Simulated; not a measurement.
## Li_Na in Na2WO4 (Fd-3m): charge-transition levels and formation energies

Charge states of Li_Na in Na2WO4 (Fd-3m), set against the band edges. Model: a cell of 56 host atoms with 1 Na taken out and 1 Li put in.

Method: place-levels on PBEsol runs: charge-transition levels and formation energies with image-charge correction and potential alignment at the atomic sites.

## (1) The starting structure

The cell holds 56 atoms: 15 Na, 1 Li, 8 W and 32 O. Its edges and angles: a = 9.109 Å, b = 9.109 Å, c = 9.109 Å, α = 90.0°, β = 90.0°, γ = 90.0°. It derives from Na2WO4 (space group Fd-3m). Nearest the centre at fractional (0.875, 0.375, 0.625): Li11 at 0.00 Å, O47 at 2.39 Å, O39 at 2.39 Å, O28 at 2.39 Å, O43 at 2.39 Å, O55 at 2.39 Å, O29 at 2.39 Å, Na3 at 3.22 Å.

The host's dielectric constants go in as inputs: 2.87 for the electrons alone, 6.09 with the ions, from a response run on this crystal (DFPT, PBEsol) at that run's own cell.

The cell's shortest repeat is 9.1 Å.

## (2) What was run first

Levels follow from differences of total energies between charge states, each relaxed by itself.

Each atom starts 0.05 Å or so off its site in a random direction: a symmetric start keeps its symmetry, and would miss off-centre moves and Jahn–Teller distortions. Forces are taken at one point at (¼, ¼, ¼). The cell holds 1 electron more than the neutral one, with a uniform background that keeps it neutral on the whole. The electron count is odd, so at least one spin is unpaired; this run locks the moment at 1 μB.

The sampling was tested on the host first: at the k-points planned (1x1x1 shifted 0.25 0.25 0.25) its energy lies 0.000 eV an atom from the dense-mesh value, under the bound of 0.02 eV set for this test; that bounds the host's error, not the defect's.

One state's input; the others differ in charge, spin, start and seed, and in occupations where the table says so.

qm1_M1.relax/input.yaml

```yaml
crystal:
  lattice:
    - [9.1091061, 0.0, 0.0]
    - [0.0, 9.1091061, 0.0]
    - [0.0, 0.0, 9.1091061]
  atoms:
    - { symbol: Na, position: [0.125, 0.375, 0.375] }
    - { symbol: Na, position: [0.125, 0.875, 0.875] }
    - { symbol: Na, position: [0.625, 0.375, 0.875] }
[... 3 atom lines left out ...]
    - { symbol: Na, position: [0.875, 0.125, 0.875] }
    - { symbol: Na, position: [0.875, 0.625, 0.375] }
[... 2 atom lines left out ...]
    - { symbol: Na, position: [0.875, 0.375, 0.625] }
[... 2 atom lines left out ...]
    - { symbol: Na, position: [0.125, 0.625, 0.625] }
    - { symbol: Na, position: [0.625, 0.125, 0.625] }
[... 1 atom line left out ...]
    - { symbol: W, position: [0.25, 0.25, 0.75] }
[... 1 atom line left out ...]
    - { symbol: W, position: [0.75, 0.25, 0.25] }
    - { symbol: W, position: [0.75, 0.75, 0.75] }
    - { symbol: W, position: [0.0, 0.0, 0.5] }
    - { symbol: W, position: [0.0, 0.5, 0.0] }
[... 1 atom line left out ...]
    - { symbol: W, position: [0.5, 0.5, 0.5] }
[... 3 atom lines left out ...]
    - { symbol: O, position: [0.86328797, 0.63671203, 0.63671203] }
    - { symbol: O, position: [0.13671203, 0.36328797, 0.63671203] }
[... 9 atom lines left out ...]
    - { symbol: O, position: [0.86328797, 0.36328797, 0.36328797] }
[... 3 atom lines left out ...]
    - { symbol: O, position: [0.88671203, 0.11328797, 0.61328797] }
[... 3 atom lines left out ...]
    - { symbol: O, position: [0.61328797, 0.38671203, 0.61328797] }
[... 1 atom line left out ...]
    - { symbol: O, position: [0.11328797, 0.11328797, 0.38671203] }
[... 5 atom lines left out ...]
    - { symbol: O, position: [0.88671203, 0.38671203, 0.88671203] }
    - { symbol: O, position: [0.88671203, 0.88671203, 0.38671203] }
  supercell: [1, 1, 1]
  defects: [{ substitution: { at: 10, symbol: Li } }]
total_charge: -1
basis:
  ecutwfc: 420
  xc_grid: 2
hamiltonian:
  xc: pbesol
kpoints:
  mp_grid: { grid: [1, 1, 1], shift: [0.25, 0.25, 0.25] }
magnetization:
  spin_polarized: true
  initial_magnetization: 1
  spin_locking: { lock_magnetization: hard }
scf:
  occupations: { method: fixed }
  max_iter: 100
output:
  forces: true
  charged_corrections: { epsilon: 2.87, static_epsilon: 6.09 }
relax:
  f_tol: 0.02
  max_steps: 80
  random_displacement: { amplitude: 0.05, seed: 4223 }
checkpoint:
  write: "../qm1_M1.relax.run"
  compress: false
  write_wavefunctions: true
  write_every: 100000
```

Command:

```
dft run input.yaml --threads 4 --pin off --max-ram 7536MiB --backend cpu --events-out ev --progress --plain --runs-dir out
```

Defect states can disperse in a cell of this size, so the energy is taken again at a 2×2×2 shifted mesh, on the relaxed structure.

The run of this state that the levels use, under PBEsol:

qm1_M1.point/input.yaml

```yaml
crystal:
  checkpoint: "../qm1_M1.relax.run"
  host: checkpoint
total_charge: -1
basis:
  ecutwfc: 420
  xc_grid: 2
hamiltonian:
  xc: pbesol
kpoints:
  mp_grid: { grid: [2, 2, 2], shift: [0.5, 0.5, 0.5] }
magnetization:
  spin_polarized: true
  initial_magnetization: 1
  spin_locking: { lock_magnetization: hard }
scf:
  occupations: { method: fermi_dirac, width: 0.01 }
  max_iter: 100
output:
  forces: true
  eigenvalues: true
  charged_corrections:
    epsilon: 2.87
    static_epsilon: 6.09
    defect_position: [0.875, 0.375, 0.625]
  eigenstates: { localisation: true }
  populations: true
  efg: {}
  band_densities: [{ bands: [v1, v1] }, { bands: [c1, c1] }]
  write_density: true
  write_potential: true
  volumetric_format: npy
  elf: true
checkpoint:
  read: "../qm1_M1.relax.run"
  write: "../qm1_M1.point.run"
  compress: false
  write_wavefunctions: false
  write_every: 100000
```

Relaxations under PBEsol at one point at (¼, ¼, ¼); times on 4 threads of Arm Neoverse V1, shared host:

```
charge  moment (μB)  occupations    outcome  steps  largest displacement against the far atoms (Å)     time
    −1            1        fixed  converged     10                                            0.42  5.1 min
     0            0        fixed  converged     13                                            0.18  1.9 min
    +1            1        fixed  converged      5                                            0.11  3.3 min
```

Single points under PBEsol at a 2×2×2 shifted mesh; times on 4 threads of Arm Neoverse V1, shared host:

```
charge  moment (μB)  occupations    outcome     time
    −1            1  fermi-dirac  converged  3.4 min
     0            0  fermi-dirac  converged     54 s
    +1            1  fermi-dirac  converged  3.1 min
```

Distances (Å) from Li11 to the nearest atoms after relaxation with PBEsol:

```
charge  moment (μB)      1.      2.      3.      4.      5.      6.
    −1            1  O 2.00  O 2.07  O 2.07  O 2.54  O 2.60  O 2.72
     0            0  O 2.14  O 2.17  O 2.26  O 2.33  O 2.45  O 2.48
    +1            1  O 2.26  O 2.27  O 2.28  O 2.29  O 2.32  O 2.33
```

## (3) Levels against the band edges, PBEsol

A charged cell interacts with its images and the background, and its potential has another zero than the host's. place-levels removes the first by a point-charge model, screened by the static dielectric constant since the ions have relaxed around the charge, and the second by comparing potentials at atoms far from the defect.

The host is a run of the defect-free crystal in the same cutoffs, grids and k-points, so that basis and sampling errors cancel in part in the differences. Its band edges come from a run of the primitive cell that searches the zone for them. Chemical potentials are energies per atom of Na (bcc) and Li (bcc), run with the same functional and cutoff.

levels.point.yaml

```yaml
host:
  run: host.point.run
  levels_from: { run: edges.point.run }
states: [qm1_M1.point.run, q0.point.run, qp1_M1.point.run]
geometry_from:
  qm1_M1.point.run: qm1_M1.relax.run
  q0.point.run: q0.relax.run
  qp1_M1.point.run: qp1_M1.relax.run
  host.point.run: host.relax.run
chemical_potentials:
  Na:
    energy: -1475.868162
    dataset: "<sha256 of the dataset>"
  Li:
    energy: -202.99658
    dataset: "<sha256 of the dataset>"
epsilon: 2.87
static_epsilon: 6.09
vertical:
  - { from: qm1_M1.point.run, to: qm1_M1.point_neutral.run }
  - { from: qp1_M1.point.run, to: qp1_M1.point_neutral.run }
```

Command:

```
dft place-levels levels.point.yaml -- --threads 4 --pin off --max-ram 7536MiB
```

Numbers of over 12 decimals in the logs are rounded to 6 here.

What it wrote:

```text
[... repeated set-up lines and file paths are left out, and long positions are rounded to six places ...]
(+1/0) 0.000 eV above the valence edge (-0.231 eV without the band-filling correction), 4.979 eV under the conduction edge
(0/-1) 5.019 eV above the valence edge (+5.440 eV without the band-filling correction), in the conduction band
formation energy of charge +1: -0.079 eV with the Fermi level at the valence edge
formation energy of charge 0: -0.079 eV with the Fermi level at the valence edge
formation energy of charge -1: +4.940 eV with the Fermi level at the valence edge
vertical -1 to 0: no energy, since no alignment is typed
  the change from vertical[0].from (qm1_M1.point.run) to vertical[0].to (qm1_M1.point_neutral.run): by its potential at epsilon 2.87 it stands at 0.959 0.642 0.817, with an rms radius of about 4.6 Å (2.9 3.0 2.1 Å across the planes of the cell's vectors); [...]
vertical +1 to 0: no energy, since no alignment is typed
  the change from vertical[1].from (qp1_M1.point.run) to vertical[1].to (qp1_M1.point_neutral.run): by its potential at epsilon 2.87 it stands at 0.902 0.345 0.621, with an rms radius of about 6.2 Å (3.5 3.5 3.6 Å across the planes of the cell's vectors); [...]
  edges by pbesol of host.levels_from (edges.point.run), its mesh sampled to repeats of 32.21 Å (the valence edge +0.048 eV and the conduction edge -0.282 eV from those of the host's own run), gap 4.979 eV; the host is sampled to repeats of 25.76 Å
  the defect's cells are sampled to repeats of 25.76 Å, like sampling
  charge +1: -122384.5515 eV with its correction of +0.101 eV, at epsilon 6.09, aligned at sites: -0.2674 eV, mean over 29 atomic sites at or beyond 4.55 Å from the defect at [0.8750, 0.3750, 0.6250], with +0.000000 for the charge's moments and without [...]
  states[2] (qp1_M1.point.run): levels filled in part (TS 0.016 eV): its energy is of no whole electron's
  charge 0: +0.000 eV for its dipole among its images, +0.001 omitted
  charge -1: -122370.6071 eV with its correction of +0.320 eV, at epsilon 6.09, aligned at sites: +0.0478 eV, mean over 29 atomic sites at or beyond 4.55 Å from the defect at [0.8750, 0.3750, 0.6250], with -0.000000 for the charge's moments and without [...]
  states[0] (qm1_M1.point.run): levels filled in part (TS 0.010 eV): its energy is of no whole electron's
  of states[2] (qp1_M1.point.run): it parts from the run at its places by a charge that spreads by about 3.6 Å along one vector (1.6 Å or more is wide), by its potential at epsilon 2.87, taken for that of held ions (one typed too small widens it), where the [...]
  of states[0] (qm1_M1.point.run): it parts from the run at its places by a charge that spreads by about 3 Å along one vector (1.6 Å or more is wide), by its potential at epsilon 2.87, taken for that of held ions (one typed too small widens it), where the [...]
  vertical[0].from (qm1_M1.point.run): levels filled in part (TS 0.010 eV): its energy is of no whole electron's
  of vertical[0].from (qm1_M1.point.run): its displacements don't fall off away from the defect: farther atoms stand 0.027 Å off the host's places. [...]
  of vertical[0].to (qm1_M1.point_neutral.run): its displacements don't fall off away from the defect: farther atoms stand 0.027 Å off the host's places. [...]
  vertical[1].from (qp1_M1.point.run): levels filled in part (TS 0.016 eV): its energy is of no whole electron's
  of vertical[1].from (qp1_M1.point.run): it parts from the run at its places by a charge that spreads by about 3.6 Å along one vector (1.6 Å or more is wide), by its potential at epsilon 2.87, taken for that of held ions (one typed too small widens it), [...]
```

Elapsed: 0.39 s, on 4 threads of Arm Neoverse V1, shared host.

Levels between the charges placed, in eV above the valence top:

```csv
,gap (eV),(+1/0),(0/−1)
PBEsol,4.98,0.00,5.02
```

Corrections by state:

```
charge  moment (μB)  image terms and alignment (eV)  band filling (eV)  ε used  over the lowest of its charge, as the program ranks them, band filling apart (eV)
    +1          1.0                           0.101             -0.231    6.09                                                                              0.000
     0          0.0                           0.000                  -       -                                                                              0.000
    −1          1.0                           0.320             -0.421    6.09                                                                              0.000
```

The charged structures listed were also run neutral, and place-levels reads from each pair, by the potential or the spins, how wide the charge is by which they differ; that can be the carrier of either run.

| charge | rms radius (Å) | spread where it is widest against the cell (Å) | wide from (Å) | reading |
| --- | --- | --- | --- | --- |
| +1 | 6.2 | 3.60 | 1.58 | wide |
| −1 | 4.6 | 2.98 | 1.58 | wide |

The neutral runs of these pairs need not share the spin of the lowest neutral state, and very wide values only mean spread over the cell.

From the program's caveats on the states, each cut to its opening words:

- charge +1 (1 μB): it parts from the run at its places by a charge that spreads by about 3.6 Å along one vector (1.6 Å or more is wide), by its potential at epsilon 2.87, taken [...]
- charge +1 (1 μB): a band-filling correction moves a carrier to the host's band edge, which changes its energy by -0.231 eV
- charge +1 (1 μB): its alignment with the host at atomic sites is doubtful: the mean over the far sites moves by +0.0796 eV from their farther parts to their nearer, more than [...]
- charge −1 (1 μB): it parts from the run at its places by a charge that spreads by about 3 Å along one vector (1.6 Å or more is wide), by its potential at epsilon 2.87, taken for [...]
- charge −1 (1 μB): a band-filling correction moves a carrier to the host's band edge, which changes its energy by -0.421 eV
- charge −1 (1 μB): its displacements don't fall off away from the defect: farther atoms stand 0.027 Å off the host's places

Formation energies (eV), elemental references (Δμ(Na) = 0.00 eV, Δμ(Li) = 0.00 eV):

```
charge  Fermi level at the valence top  at the conduction bottom
    +1                           -0.08                      4.90
     0                           -0.08                     -0.08
    −1                            4.94                     -0.04
```

## (4) The same at the relaxations' own k-points

The relaxations' own energies give the levels at their sampling, for comparison.

levels.relax_mesh.yaml

```yaml
host:
  run: host.relax.run
  levels_from: { run: edges.relax.run }
states: [qm1_M1.relax.run, q0.relax.run, qp1_M1.relax.run]
chemical_potentials:
  Na:
    energy: -1475.868162
    dataset: "<sha256 of the dataset>"
  Li:
    energy: -202.99658
    dataset: "<sha256 of the dataset>"
```

Command:

```
dft place-levels levels.relax_mesh.yaml -- --threads 4 --pin off --max-ram 7536MiB
```

What it wrote:

```text
[...]
formation energy of charge +1: -0.080 eV with the Fermi level at the valence edge
formation energy of charge 0: -0.080 eV with the Fermi level at the valence edge
formation energy of charge -1: +4.943 eV with the Fermi level at the valence edge
  edges by pbesol of host.levels_from (edges.relax.run), its mesh sampled to repeats of 32.21 Å (the valence edge +0.048 eV and the conduction edge -0.282 eV from those of the host's own run), gap 4.979 eV; the host is sampled to repeats of 12.88 Å
[... the lines on each state left out ...]
```

Wall time 0.14 s (4 threads).

Levels between neighbouring charges, in eV above the valence top:

|  | gap (eV) | (+1/0) | (0/−1) |
| --- | --- | --- | --- |
| one point at (¼, ¼, ¼) | 4.98 | 0.00 | 5.02 |
| a 2×2×2 shifted mesh | 4.98 | 0.00 | 5.02 |

Going from one point at (¼, ¼, ¼) to a 2×2×2 shifted mesh moves formation energies against the elements by up to 0.00 eV; band-filling terms, which differ between samplings, are in these energies.

## (5) A changed set-up

In this try the input is made faulty on purpose, to show what that does.

Another version of the file is tried.

levels.try0.yaml is levels.point.yaml with these lines changed:

```diff
-  run: host.point.run
+  run: qm1_M1.point.run
```

Command:

```
dft place-levels levels.try0.yaml -- --threads 4 --pin off --max-ram 7536MiB
```

What it wrote:

```text
Error: geometry_from (host.point.run): no state or end of a change is of that run, nor, for geometry_from, the host
```

It took 0.01 s on 4 threads of Arm Neoverse V1, shared host.

The change: a defect cell named as host.

The command refused this file.

## (6) A changed set-up

A choice is tested by changing it alone.

levels.try1.yaml is levels.point.yaml with these lines changed:

```diff
-epsilon: 2.87
-static_epsilon: 6.09
+epsilon: 500.0
+static_epsilon: 500.0
```

Command:

```
dft place-levels levels.try1.yaml -- --threads 4 --pin off --max-ram 7536MiB
```

What it wrote:

```text
(+1/0) 0.005 eV above the valence edge, 4.974 eV under the conduction edge
[...]
formation energy of charge +1: -0.085 eV with the Fermi level at the valence edge
formation energy of charge 0: -0.079 eV with the Fermi level at the valence edge
formation energy of charge -1: +4.940 eV with the Fermi level at the valence edge
vertical -1 to 0: no energy, since no alignment is typed
vertical +1 to 0: no energy, since no alignment is typed
[...]
[... the lines on each state left out ...]
```

Elapsed: 0.38 s, on 4 threads of Arm Neoverse V1, shared host.

The change: a very large dielectric constant, which removes the point-charge term and changes the alignment.

Levels in eV above the valence top; the changed ones are not the defect's:

```
           gap (eV)  (+1/0)  (0/−1)
  changed      4.98    0.01    5.02
as set up      4.98    0.00    5.02
```

The largest shift is 0.01 eV, band-filling terms included.

## (7) Summary of results

| Quantity | Value |
| --- | --- |
| gap of the host | 4.98 eV (PBEsol) |
| level (plus 1/0) | 0.00 eV above the valence top (-0.23 eV above the valence top without the band-filling term) |
| level (0/minus 1) | 5.02 eV above the valence top, past the conduction bottom (5.44 eV above the valence top without the band-filling term) |
| lowest of the charges placed, just above the valence top (0.02 eV) | 0 |
| lowest of the charges placed, just below the conduction bottom (0.02 eV) | 0 |
| lowest formation energy at mid-gap of the charges run, elemental references | -0.08 eV |

In words: Of the charges placed (−1, 0 and +1), 0 is the lowest from 0.02 eV above the valence top to 0.02 eV below the conduction bottom, a gap of 4.98 eV. States placed: +1 at 1 μB; 0 at 0 μB; −1 at 1 μB. Other spin states or structures, where not listed, weren't placed. The program finds carriers beyond a band edge of the host and adds a band-filling term at charge −1 (-0.42 eV) and +1 (-0.23 eV); steps to such a charge show no bound level, and a defect level inside a band would be read the same way. Li is taken at its element; compounds, which aren't counted here, bound the chemical potentials and would shift these formation energies. The lowest formation energy (elemental references) is negative across the gap, so the defect would form by itself: these chemical potentials lie beyond what competing compounds allow, or the host is unstable against it. Going from one point at (¼, ¼, ¼) to a 2×2×2 shifted mesh moves formation energies against the elements by up to 0.00 eV; band-filling terms, which differ between samplings, are in these energies. The program doubts the alignment of potentials for at least one state, a sign that the cell is small. Limits: PBEsol makes the gap too small and tends to spread out bound carriers; where a gas molecule sets a chemical potential or the host's formation energy, its binding is uncorrected; spin–orbit coupling, which can matter with heavy atoms, is left out; force components of up to 0.14 eV/Å remain in a run at the final settings.

[Logs are printed without paths, hosts, clocks, repeated set-up lines and the standing remarks that a program may print on its own settings, such as how far it seeks lower states.]

[Hosts, paths, dates, database ids (printed as entryN), source tags and the programs' standing remarks are cut or masked in the printed files.]

[Where a table of states has a column of steps, it counts the stored structures, which are thinned; the runs took as many ionic steps or more.]

[A defect's name tells the site on which it was built; relaxed atoms can leave that site.]

[For some hosts the program warned that the k-mesh of the response run may be too coarse for force constants and the static dielectric constant; such warnings are not shown here.]
